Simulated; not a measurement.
**Polarisability and absorbance of two-dimensional TaCl3O (model structure)**

Wanted: the polarisability per area and the absorbance of a TaCl3O (model structure) sheet. The cell was made here by substitution or stacking, whether or not such a phase is known.

Program: an electronic-structure code. Level of theory: DFT, PBE, plane-wave PAW, default files, scalar-relativistic, independent-particle optical response without local fields. Results are calculated unless marked as measured.

**1. The starting structure**

The cell holds 5 atoms: 1 Ta, 3 Cl and 1 O. Its edges and angles: a = 5.330 Å, b = 7.329 Å, c = 33.688 Å, α = 90.0°, β = 90.0°, γ = 43.3°. All F replaced by Cl in a single layer of TaOF3. Vacuum lies along c. The height across the vacuum is the one that the program set for its solve, not the one typed.

**2. Relaxation**

The structure was built or cut out here, so it is relaxed before any spectrum is computed.

This step: DFT, PBE, plane-wave PAW, default files, scalar-relativistic, relaxation.

Contents of input.yaml:

```yaml
crystal:
  lattice:
    - [5.33043282, 0.0, 0.0]
    - [5.33043282, 5.0293826, 0.0]
    - [0.0, 0.0, 19.80747082]
  atoms:
    - { symbol: Ta, position: [0.0, 0.0, 0.5] }
    - { symbol: Cl, position: [0.0, 0.0, 0.6248039] }
    - { symbol: Cl, position: [0.5, 0.0, 0.5] }
    - { symbol: Cl, position: [0.0, 0.0, 0.3751961] }
    - { symbol: O, position: [0.5, 0.5, 0.5] }
  periodic: [true, true, false]
kpoints:
  mp_grid: { grid: [7, 7, 1] }
scf:
  occupations: { method: fermi_dirac, width: 0.05 }
hamiltonian:
  xc: pbe
  pseudopotentials: { kind: paw }
output:
  forces: true
  stress: true
relax:
  f_tol: 0.02
  max_steps: 50
  cell: {}
```

Started as:

```console
$ dft run input.yaml --threads 4 --pin off --max-ram 8192MiB --backend cpu --events-out ev --progress --plain --runs-dir out
```

Numbers of over 12 decimals in the logs are rounded to 6 here.

What it wrote:

```text
Warning: crystal.periodic: the lattice vector that does not repeat stood 0.000° off the slab's normal, 19.807 Å along it as the deck builds it. The run solves the slab on a vector along the normal, 33.688 Å long, with every atom where it was (on the deck's vector they left 14.86 Å outside them, and the widest stretch free of ions among them is 2.47 Å). A fractional position that the run reports is one of the run's ce [...]
crystal.periodic: the lattice vector that does not repeat stood 0.000° off the slab's normal, 19.807 Å along it as the deck builds it. The run solves the slab on a vector along the normal, 33.688 Å long, with every atom where it was (on the deck's vector they left 14.86 Å outside them, and the widest stretch free of ions among them is 2.47 Å). A fractional position that the run reports is one of the run's cell, which [...]
Engine: dft, x86_64-unknown-linux-gnu
Pseudopotentials: kind: paw
Pseudopotential: Ta, paw, valence charge 13, recommended cutoff 420 eV (normal), Ta.paw
Pseudopotential: Cl, paw, valence charge 7, recommended cutoff 420 eV (normal), Cl.paw
Pseudopotential: O, paw, valence charge 6, recommended cutoff 420 eV (normal), O.paw
Functional definition: PBE
  parameter kappa = 0.804
  parameter beta = 0.066725
  exchange = pbe_x(kappa = kappa, mu = beta*pi^2/3)
  correlation = pbe_c(beta = beta)
Crystal: 5 atoms, lattice volume = 903.140 Å³
Basis set: ecut = 420 eV, 17669 PW (Γ), exchange–correlation on 72×100×480 points (8 copies of the dense FFT grid, shifted against one another)
Bands: 25, of which v1, the nominal top of the filled ones, is band 20 counted from 1 (19 counted from 0)
Symmetry: 8 space group operations
Space group: Pmmm (ITA 47), of the structure as read, at distance tolerance 9.7e-5 Å
k-points: 16 of 49
Non-local potential: Ta, projectors of the file, l = 0: 3, l = 1: 2, l = 2: 2, l = 3: 1
Non-local potential: Cl, projectors of the file, l = 0: 2, l = 1: 2, l = 2: 2
Non-local potential: O, projectors of the file, l = 0: 2, l = 1: 2, l = 2: 1
PAW form: soft (Blöchl's): semilocal exchange-correlation on the pseudo side does not see the compensation charge
PAW one-centre angular grid: Ta, 590 points (default); XC on 64 Gauss nodes
PAW one-centre angular grid: Cl, 110 points (default); XC on 64 Gauss nodes
PAW one-centre angular grid: O, 110 points (default); XC on 64 Gauss nodes
Initial density: superposition of atomic densities (neutral atoms: chi_scale 0, normalization atom), corrected by the library's trained network
Initial wavefunctions: pseudopotential atomic-orbital guess
Functional: x = pbe(κ = 0.804, μ = 0.219515), c = pbe(β = 0.066725)
SCF iter   1: F=—  HF=-13739.211616 eV  |F-HF|=—  |Δ(HF+E_count)|=         —  Δρ=1.88e-3  dr2=4.90e-2  ethr=1.77e-3  ⟨swp⟩=9.1  Hψ=2364  notcnv=0
preconditioner: auto → Resta (q_TF=auto, 1.623 Å⁻¹)  ε∞=2.0  [insulator: Δε(μ)=0.408 eV  Ē_g=7.169 eV  σ=0.050 eV  W_gap=0.90  n_scr=60 (ndim 8)  ℏωp=7.0 eV  f_vac=0.805  D(μ)=0.16/eV (n_scr^D=0)  ε∞_Penn≈2.0  vacuum switching on, ρ_ref=3.7e-3 e/Å³]
SCF iter   2: F=—  HF=-13739.214428 eV  |F-HF|=—  |Δ(HF+E_count)|=   2.81e-3  Δρ=2.60e-3  dr2=1.08e-1  ethr=1.22e-4  ⟨swp⟩=3.5  Hψ=1001  notcnv=0
SCF iter   3: F=—  HF=-13739.217665 eV  |F-HF|=—  |Δ(HF+E_count)|=   3.24e-3  Δρ=3.69e-3  dr2=1.74e-1  ethr=1.22e-4  ⟨swp⟩=2.6  Hψ=729  notcnv=0
SCF iter   4: F=—  HF=-13739.206268 eV  |F-HF|=—  |Δ(HF+E_count)|=   1.14e-2  Δρ=8.96e-4  dr2=1.08e-2  ethr=1.22e-4  ⟨swp⟩=2.0  Hψ=632  notcnv=0
SCF iter   5: F=—  HF=-13739.206069 eV  |F-HF|=—  |Δ(HF+E_count)|=   1.99e-4  Δρ=2.20e-4  dr2=4.67e-4  ethr=2.70e-5  ⟨swp⟩=2.3  Hψ=588  notcnv=0
SCF iter   6: F=—  HF=-13739.206159 eV  |F-HF|=—  |Δ(HF+E_count)|=   9.03e-5  Δρ=8.51e-5  dr2=6.01e-5  ethr=1.17e-6  ⟨swp⟩=2.3  Hψ=712  notcnv=0
SCF iter   7: F=—  HF=-13739.206238 eV  |F-HF|=—  |Δ(HF+E_count)|=   7.90e-5  Δρ=4.45e-5  dr2=2.65e-5  ethr=1.50e-7  ⟨swp⟩=2.4  Hψ=674  notcnv=0
SCF iter   8: F=—  HF=-13739.206238 eV  |F-HF|=—  |Δ(HF+E_count)|=   4.77e-7  Δρ=1.25e-5  dr2=1.86e-6  ethr=6.62e-8  ⟨swp⟩=1.3  Hψ=417  notcnv=0
SCF iter   9: F=-13739.206238 eV  HF=-13739.206238 eV  |F-HF|=1.04e-8  |Δ(HF+E_count)|=   6.54e-9  Δρ=1.39e-6  dr2=1.50e-8  ethr=2.50e-10  ⟨swp⟩=5.4  Hψ=2165  notcnv=0
SCF 1 converged in 9 iterations: F = -13739.206238 eV  dr2 = 1.50e-8
  greatest PAW one-centre occupation: 0.999 electrons in one spin orbital (limit 2), on the Ta atom at site 0 (counted from 0), in its partial waves of l = 0
relax step   1: F+E_penalty+E_count = -13739.20623771 eV  Δ(F+E_penalty+E_count) = +0.000e0 eV  max|allowed force component| = 2.384e0 eV/Å  Δτ_max = 0.0000 Å  P = -8.530 N/m  Ω = 903.140 Å³  fix = [c, alpha, beta]  reactions: c +0.000 N/m  (9 SCF iters, dr2 threshold 1.00e-7 eV, accepted)
Crystal: 5 atoms, lattice volume = 860.367 Å³
Basis set: ecut = 420 eV, 16769 PW (Γ), exchange–correlation on 72×100×480 points (8 copies of the dense FFT grid, shifted against one another)
Initial density: handed on by an earlier stage of this run
Initial wavefunctions: those handed on with the density
iter 1 solved again at ethr=2.52e-3 eV; its pass at ethr=3.10e-3 eV (dr2=1.01e0 eV) is discarded
SCF iter   1: F=—  HF=-13740.751909 eV  |F-HF|=—  |Δ(HF+E_count)|=         —  Δρ=7.09e-3  dr2=1.01e0  ethr=2.52e-3  ⟨swp⟩=1.2  Hψ=2572  notcnv=0
preconditioner: auto → Resta (q_TF=auto, 1.636 Å⁻¹)  ε∞=1.8  [insulator: Δε(μ)=0.496 eV  Ē_g=7.844 eV  σ=0.050 eV  W_gap=0.97  n_scr=64 (ndim 8)  ℏωp=7.2 eV  f_vac=0.807  D(μ)=0.05/eV (n_scr^D=0)  ε∞_Penn≈1.8  vacuum switching on, ρ_ref=4.5e-3 e/Å³]
SCF iter   2: F=—  HF=-13740.716740 eV  |F-HF|=—  |Δ(HF+E_count)|=   3.52e-2  Δρ=8.87e-3  dr2=9.40e-1  ethr=2.52e-3  ⟨swp⟩=3.8  Hψ=829  notcnv=0
SCF iter   3: F=—  HF=-13740.588409 eV  |F-HF|=—  |Δ(HF+E_count)|=   1.28e-1  Δρ=4.06e-3  dr2=2.04e-1  ethr=2.35e-3  ⟨swp⟩=2.5  Hψ=724  notcnv=0
SCF iter   4: F=—  HF=-13740.562730 eV  |F-HF|=—  |Δ(HF+E_count)|=   2.57e-2  Δρ=1.08e-3  dr2=7.98e-3  ethr=5.10e-4  ⟨swp⟩=2.6  Hψ=749  notcnv=0  defer=1
SCF iter   5: F=—  HF=-13740.561726 eV  |F-HF|=—  |Δ(HF+E_count)|=   1.00e-3  Δρ=5.11e-4  dr2=3.69e-3  ethr=1.99e-5  ⟨swp⟩=2.4  Hψ=854  notcnv=0  defer=1
SCF iter   6: F=—  HF=-13740.561291 eV  |F-HF|=—  |Δ(HF+E_count)|=   4.35e-4  Δρ=1.34e-4  dr2=2.11e-4  ethr=9.23e-6  ⟨swp⟩=2.0  Hψ=501  notcnv=0  defer=1
SCF iter   7: F=—  HF=-13740.561303 eV  |F-HF|=—  |Δ(HF+E_count)|=   1.16e-5  Δρ=5.83e-5  dr2=5.35e-5  ethr=5.27e-7  ⟨swp⟩=2.2  Hψ=618  notcnv=0  defer=1
[...]
SCF iter   6: F=—  HF=-13741.703034 eV  |F-HF|=—  |Δ(HF+E_count)|=   4.28e-5  Δρ=4.26e-5  dr2=1.00e-5  ethr=2.53e-7  ⟨swp⟩=2.0  Hψ=621  notcnv=0  defer=2
SCF iter   7: F=-13741.703037 eV  HF=-13741.703037 eV  |F-HF|=1.17e-7  |Δ(HF+E_count)|=   2.35e-6  Δρ=8.56e-6  dr2=2.95e-7  ethr=1.25e-9  ⟨swp⟩=5.0  Hψ=2187  notcnv=0
SCF 3 converged in 7 iterations: F = -13741.703037 eV  dr2 = 2.95e-7
relax step   3: F+E_penalty+E_count = -13741.70303678 eV  Δ(F+E_penalty+E_count) = -1.142e0 eV  max|allowed force component| = 4.164e-1 eV/Å  Δτ_max = 0.0005 Å  P = -8.084 N/m  Ω = 806.046 Å³  energy of the carried Pulay correction = +9.075e-3 eV  fix = [c, alpha, beta]  reactions: c +0.000 N/m  (7 SCF iters, dr2 threshold 5.00e-7 eV, accepted)
[... from here on, the SCF cycles and remarks between the steps are left out ...]
relax step   4: F+E_penalty+E_count = -13742.77296031 eV  Δ(F+E_penalty+E_count) = -1.070e0 eV  max|allowed force component| = 1.527e-2 eV/Å  Δτ_max = 0.0310 Å  P = -7.352 N/m  Ω = 755.876 Å³  energy of the carried Pulay correction = +1.418e-2 eV  fix = [c, alpha, beta]  reactions: c +0.000 N/m  (7 SCF iters, dr2 threshold 5.00e-7 eV, accepted)
relax step   5: F+E_penalty+E_count = -13743.63034635 eV  Δ(F+E_penalty+E_count) = -8.574e-1 eV  max|allowed force component| = 1.540e-1 eV/Å  Δτ_max = 0.0028 Å  P = -5.142 N/m  Ω = 707.260 Å³  energy of the carried Pulay correction = +1.944e-2 eV  fix = [c, alpha, beta]  reactions: c +0.000 N/m  (7 SCF iters, dr2 threshold 5.00e-7 eV, accepted)
relax step   6: F+E_penalty+E_count = -13744.01931471 eV  Δ(F+E_penalty+E_count) = -3.890e-1 eV  max|allowed force component| = 1.140e-2 eV/Å  Δτ_max = 0.0211 Å  P = -0.499 N/m  Ω = 658.206 Å³  energy of the carried Pulay correction = +2.507e-2 eV  fix = [c, alpha, beta]  reactions: c +0.000 N/m  (8 SCF iters, dr2 threshold 5.00e-7 eV, accepted)
relax step   7: F+E_penalty+E_count = -13744.02984360 eV  Δ(F+E_penalty+E_count) = -1.053e-2 eV  max|allowed force component| = 1.564e-2 eV/Å  Δτ_max = 0.0008 Å  P = -0.082 N/m  Ω = 649.602 Å³  energy of the carried Pulay correction = +2.610e-2 eV  fix = [c, alpha, beta]  reactions: c +0.000 N/m  (7 SCF iters, dr2 threshold 5.00e-7 eV, accepted)
relax step   8: F+E_penalty+E_count = -13744.03023512 eV  Δ(F+E_penalty+E_count) = -3.915e-4 eV  max|allowed force component| = 3.493e-4 eV/Å  Δτ_max = 0.0009 Å  P = -0.006 N/m  Ω = 649.538 Å³  energy of the carried Pulay correction = +2.610e-2 eV  fix = [c, alpha, beta]  reactions: c +0.000 N/m  (5 SCF iters, dr2 threshold 8.81e-8 eV, accepted)
relax step   9: F+E_penalty+E_count = -13744.02453635 eV  Δ(F+E_penalty+E_count) = +5.699e-3 eV  max|allowed force component| = 6.765e-5 eV/Å  Δτ_max = 0.0000 Å  P = -0.067 N/m  Ω = 649.538 Å³  fix = [c, alpha, beta]  reactions: c +0.000 N/m  stress off target by 8.22e-2 N/m on what of the cell is left free  SCF on the basis re-selected at this cell (its energy is not comparable with the rows above)  (8 SCF iters)
relax step  10: F+E_penalty+E_count = -13744.02465122 eV  Δ(F+E_penalty+E_count) = -1.149e-4 eV  max|allowed force component| = 1.195e-4 eV/Å  Δτ_max = 0.0002 Å  P = -0.001 N/m  Ω = 648.910 Å³  energy of the carried Pulay correction = +7.603e-5 eV  fix = [c, alpha, beta]  reactions: c +0.000 N/m  (6 SCF iters, dr2 threshold 7.56e-9 eV, accepted)
iter 1 solved again at ethr=4.03e-7 eV; its pass at ethr=3.10e-3 eV (dr2=1.61e-4 eV) is discarded
SCF iter   1: F=—  HF=-13744.024458 eV  |F-HF|=—  |Δ(HF+E_count)|=         —  Δρ=2.06e-6  dr2=8.74e-9  ethr=4.03e-7  ⟨swp⟩=5.6  Hψ=4568  notcnv=0
eigensolver tolerance schedule: the retry pair's looser diagonalisation over-reported the residual by 18441.82 of it (diagonalisation noise at an unbounded share of the residual, at the tolerance the schedule requests for it); recorded, not acted on — ethr = c·dr2/N_el stays at c = 1.0e-1
preconditioner: auto → Resta (q_TF=auto, 1.715 Å⁻¹)  ε∞=1.7  [insulator: Δε(μ)=1.663 eV  Ē_g=9.712 eV  σ=0.050 eV  W_gap=1.00  n_scr=54 (ndim 8)  ℏωp=8.2 eV  f_vac=0.790  D(μ)=0.00/eV (n_scr^D=0)  ε∞_Penn≈1.7  vacuum switching on, ρ_ref=6.8e-3 e/Å³]
SCF iter   2: F=—  HF=-13744.024563 eV  |F-HF|=—  |Δ(HF+E_count)|=   1.05e-4  Δρ=1.24e-6  dr2=1.64e-8  ethr=2.18e-11  ⟨swp⟩=5.5  Hψ=1534  notcnv=0
SCF iter   3: F=—  HF=-13744.024563 eV  |F-HF|=—  |Δ(HF+E_count)|=   1.61e-9  Δρ=7.08e-7  dr2=9.34e-10  ethr=2.18e-11  ⟨swp⟩=2.0  Hψ=555  notcnv=0
SCF iter   4: F=—  HF=-13744.024563 eV  |F-HF|=—  |Δ(HF+E_count)|=  7.91e-10  Δρ=2.72e-7  dr2=1.67e-10  ethr=2.34e-12  ⟨swp⟩=3.1  Hψ=821  notcnv=0
SCF iter   5: F=—  HF=-13744.024563 eV  |F-HF|=—  |Δ(HF+E_count)|=  1.69e-10  Δρ=1.44e-7  dr2=1.60e-10  ethr=1.00e-12  ⟨swp⟩=2.1  Hψ=655  notcnv=0
SCF iter   6: F=-13744.024563 eV  HF=-13744.024563 eV  |F-HF|=2.00e-11  |Δ(HF+E_count)|=  3.64e-12  Δρ=3.80e-8  dr2=1.51e-11  ethr=1.00e-12  ⟨swp⟩=8.5  Hψ=2975  notcnv=0
SCF 11 converged in 6 iterations: F = -13744.024563 eV  dr2 = 1.51e-11
relax step  11: F+E_penalty+E_count = -13744.02456291 eV  Δ(F+E_penalty+E_count) = +8.831e-5 eV  max|allowed force component| = 8.988e-5 eV/Å  Δτ_max = 0.0000 Å  P = -0.002 N/m  Ω = 648.910 Å³  fix = [c, alpha, beta]  reactions: c +0.000 N/m  stress off target by 4.00e-3 N/m on what of the cell is left free  SCF on the basis re-selected at this cell (its energy is not comparable with the rows above)  (6 SCF iters)
basis re-selected at this cell: Δ(F+E_penalty+E_count) = +8.831e-5 eV, ΔP = -0.001 N/m vs the last step (what re-selecting the basis moved, of the pressure what is left beyond the Pulay correction that the steps carried, after the strain that the cell walked since its last selection, with what the two solves' SCF thresholds leave and, on support functions, any second-order correction that the steps lacked; it is no m [...]
SCF converged after 6 iterations
Free energy (F): -13744.024563 eV
Harris-Foulkes:  -13744.024563 eV  (|F-HF|=2.00e-11)
Internal energy: -13744.024563 eV  (E = F + TS)
E sigma→0 (E₀):  -13744.024563 eV
Entropy (-TS):   -0.000000 eV (-0.000 meV/atom)
Fermi energy:    -7.108450 eV
--- Per-component energies (eV) ---
  E_band       = -825.892227
  E_kinetic    = 1017.112577
  E_local      = -53562.660500  (includes V_loc(G=0)·N_el)
  E_nonlocal   = 146.896435
  E_hartree    = 26185.407609
  E_xc         = -610.173763
  E_vxc        = -659.505778  (∫ρ·V_xc dr)
  E_paw        = -10531.976428  (= ΣΔE_a)
  E_vpaw       = -138.553382  (= ΣTr[D̂ρ^β])
  E_aug_tail   = 0.002829  (compensation charges beyond the density's cutoff)
  E_ewald      = 23611.366678
  E_smearing   = -0.000000  (= −TS)
  E_closure    = -0.000000  (closes the sum)
  Σ components = -13744.024563   (vs F -13744.024563, Δ=0.00e0)
--- Forces (eV/Å), atoms counted from 1 ---
  atom   1  Ta     0.00000000     0.00000000     0.00000000
  atom   2  Cl     0.00000000     0.00000000    -0.00008988
  atom   3  Cl     0.00000000     0.00000000     0.00000000
  atom   4  Cl     0.00000000     0.00000000     0.00008988
  atom   5  O     -0.00000000     0.00000000     0.00000000
  max |Σ_I F_I| component: 4.97e-29 eV/Å
--- 2D stress c σ (N/m, compression-positive) ---
       -0.004001       0.000000       0.000000
        0.000000      -0.000434       0.000000
        0.000000       0.000000       0.000000
  P = ½ c Tr σ = -0.0022 N/m
--- Relaxed structure (9 steps of the walk, 9 accepted, 2 SCFs on fresh bases) ---
  F+E_penalty+E_count = -13744.02456291 eV   max|allowed force component| = 8.988e-5 eV/Å   (the final SCF, on the basis selected at the relaxed cell)
  cell:  # Å, volume = 648.9102 Å³
    - [4.983262, 0.0, 0.0]
    - [4.983262, 3.865388, 0.0]
    - [0.0, 0.0, 33.688198]
  atoms:
    - { symbol: Ta, position: [0, 0, 0.293982] }
    - { symbol: Cl, position: [0, 0, 0.363107] }
    - { symbol: Cl, position: [0.5, 0, 0.293982] }
    - { symbol: Cl, position: [0, 0, 0.224858] }
    - { symbol: O, position: [0.5, 0.500000, 0.293982] }
```

Run time: 69 s. Hardware: 4 threads of Intel Xeon Platinum 8375C at 2.90GHz (Ice Lake), shared host; peak memory 1.5 GiB.

With the open boundary the program solves in a cell lengthened to 33.7 Å along the normal; volumes below are of that cell.

Relaxation path:

```tsv
step	energy less that of the first step (eV)	largest force component (eV/Å)	volume (Å³)
1	0.0000	2.3840	903.14
2	-1.3551	0.2369	860.37
3	-2.4968	0.4164	806.05
4	-3.5667	0.0153	755.88
5	-4.4241	0.1540	707.26
6	-4.8131	0.0114	658.21
7	-4.8236	0.0156	649.60
8	-4.8240	0.0003	649.54
9*	-4.8183	0.0001	649.54
10	-4.8184	0.0001	648.91
11*	-4.8183	0.0001	648.91
```

Relaxation steps marked * repeat the geometry before them on a plane-wave basis chosen anew for their cell, so energy and pressure can jump there.

The run keeps the 8 symmetry operations that it works with, so distortions that break them were not tested.

```tsv
cell as run	before	after	change
a (Å)	5.330	4.983	-6.5 %
b (Å)	7.329	6.307	-13.9 %
γ (°)	43.34	37.80	-12.8 %
```

The atoms that moved most (Å, along periodic axes as changes of fractional coordinates times the final cell, across vacuum about the mean position):

```tsv
atom	dx	dy	dz	length
Cl2	0.000	0.000	-0.143	0.143
Cl4	0.000	0.000	0.143	0.143
```

Final coordinates:

```xyz
5
Lattice="4.9833 0.0000 0.0000 4.9833 3.8654 0.0000 0.0000 0.0000 33.6882" Properties=species:S:1:pos:R:3
Ta    0.0000    0.0000    9.9037
Cl    0.0000    0.0000   12.2324
Cl    2.4916    0.0000    9.9037
Cl    0.0000    0.0000    7.5751
O     4.9833    1.9327    9.9037
```

The relaxation ends with a largest force component of 9.0e-5 eV/Å.

(Part 1 of 2 ends here.)

[Logs are printed without paths, hosts, clocks, repeated set-up lines and the standing remarks that a program may print on its own settings, such as how far it seeks lower states.]

[Hosts, paths, dates, database ids (printed as entryN), source tags and the programs' standing remarks are cut or masked in the printed files.]
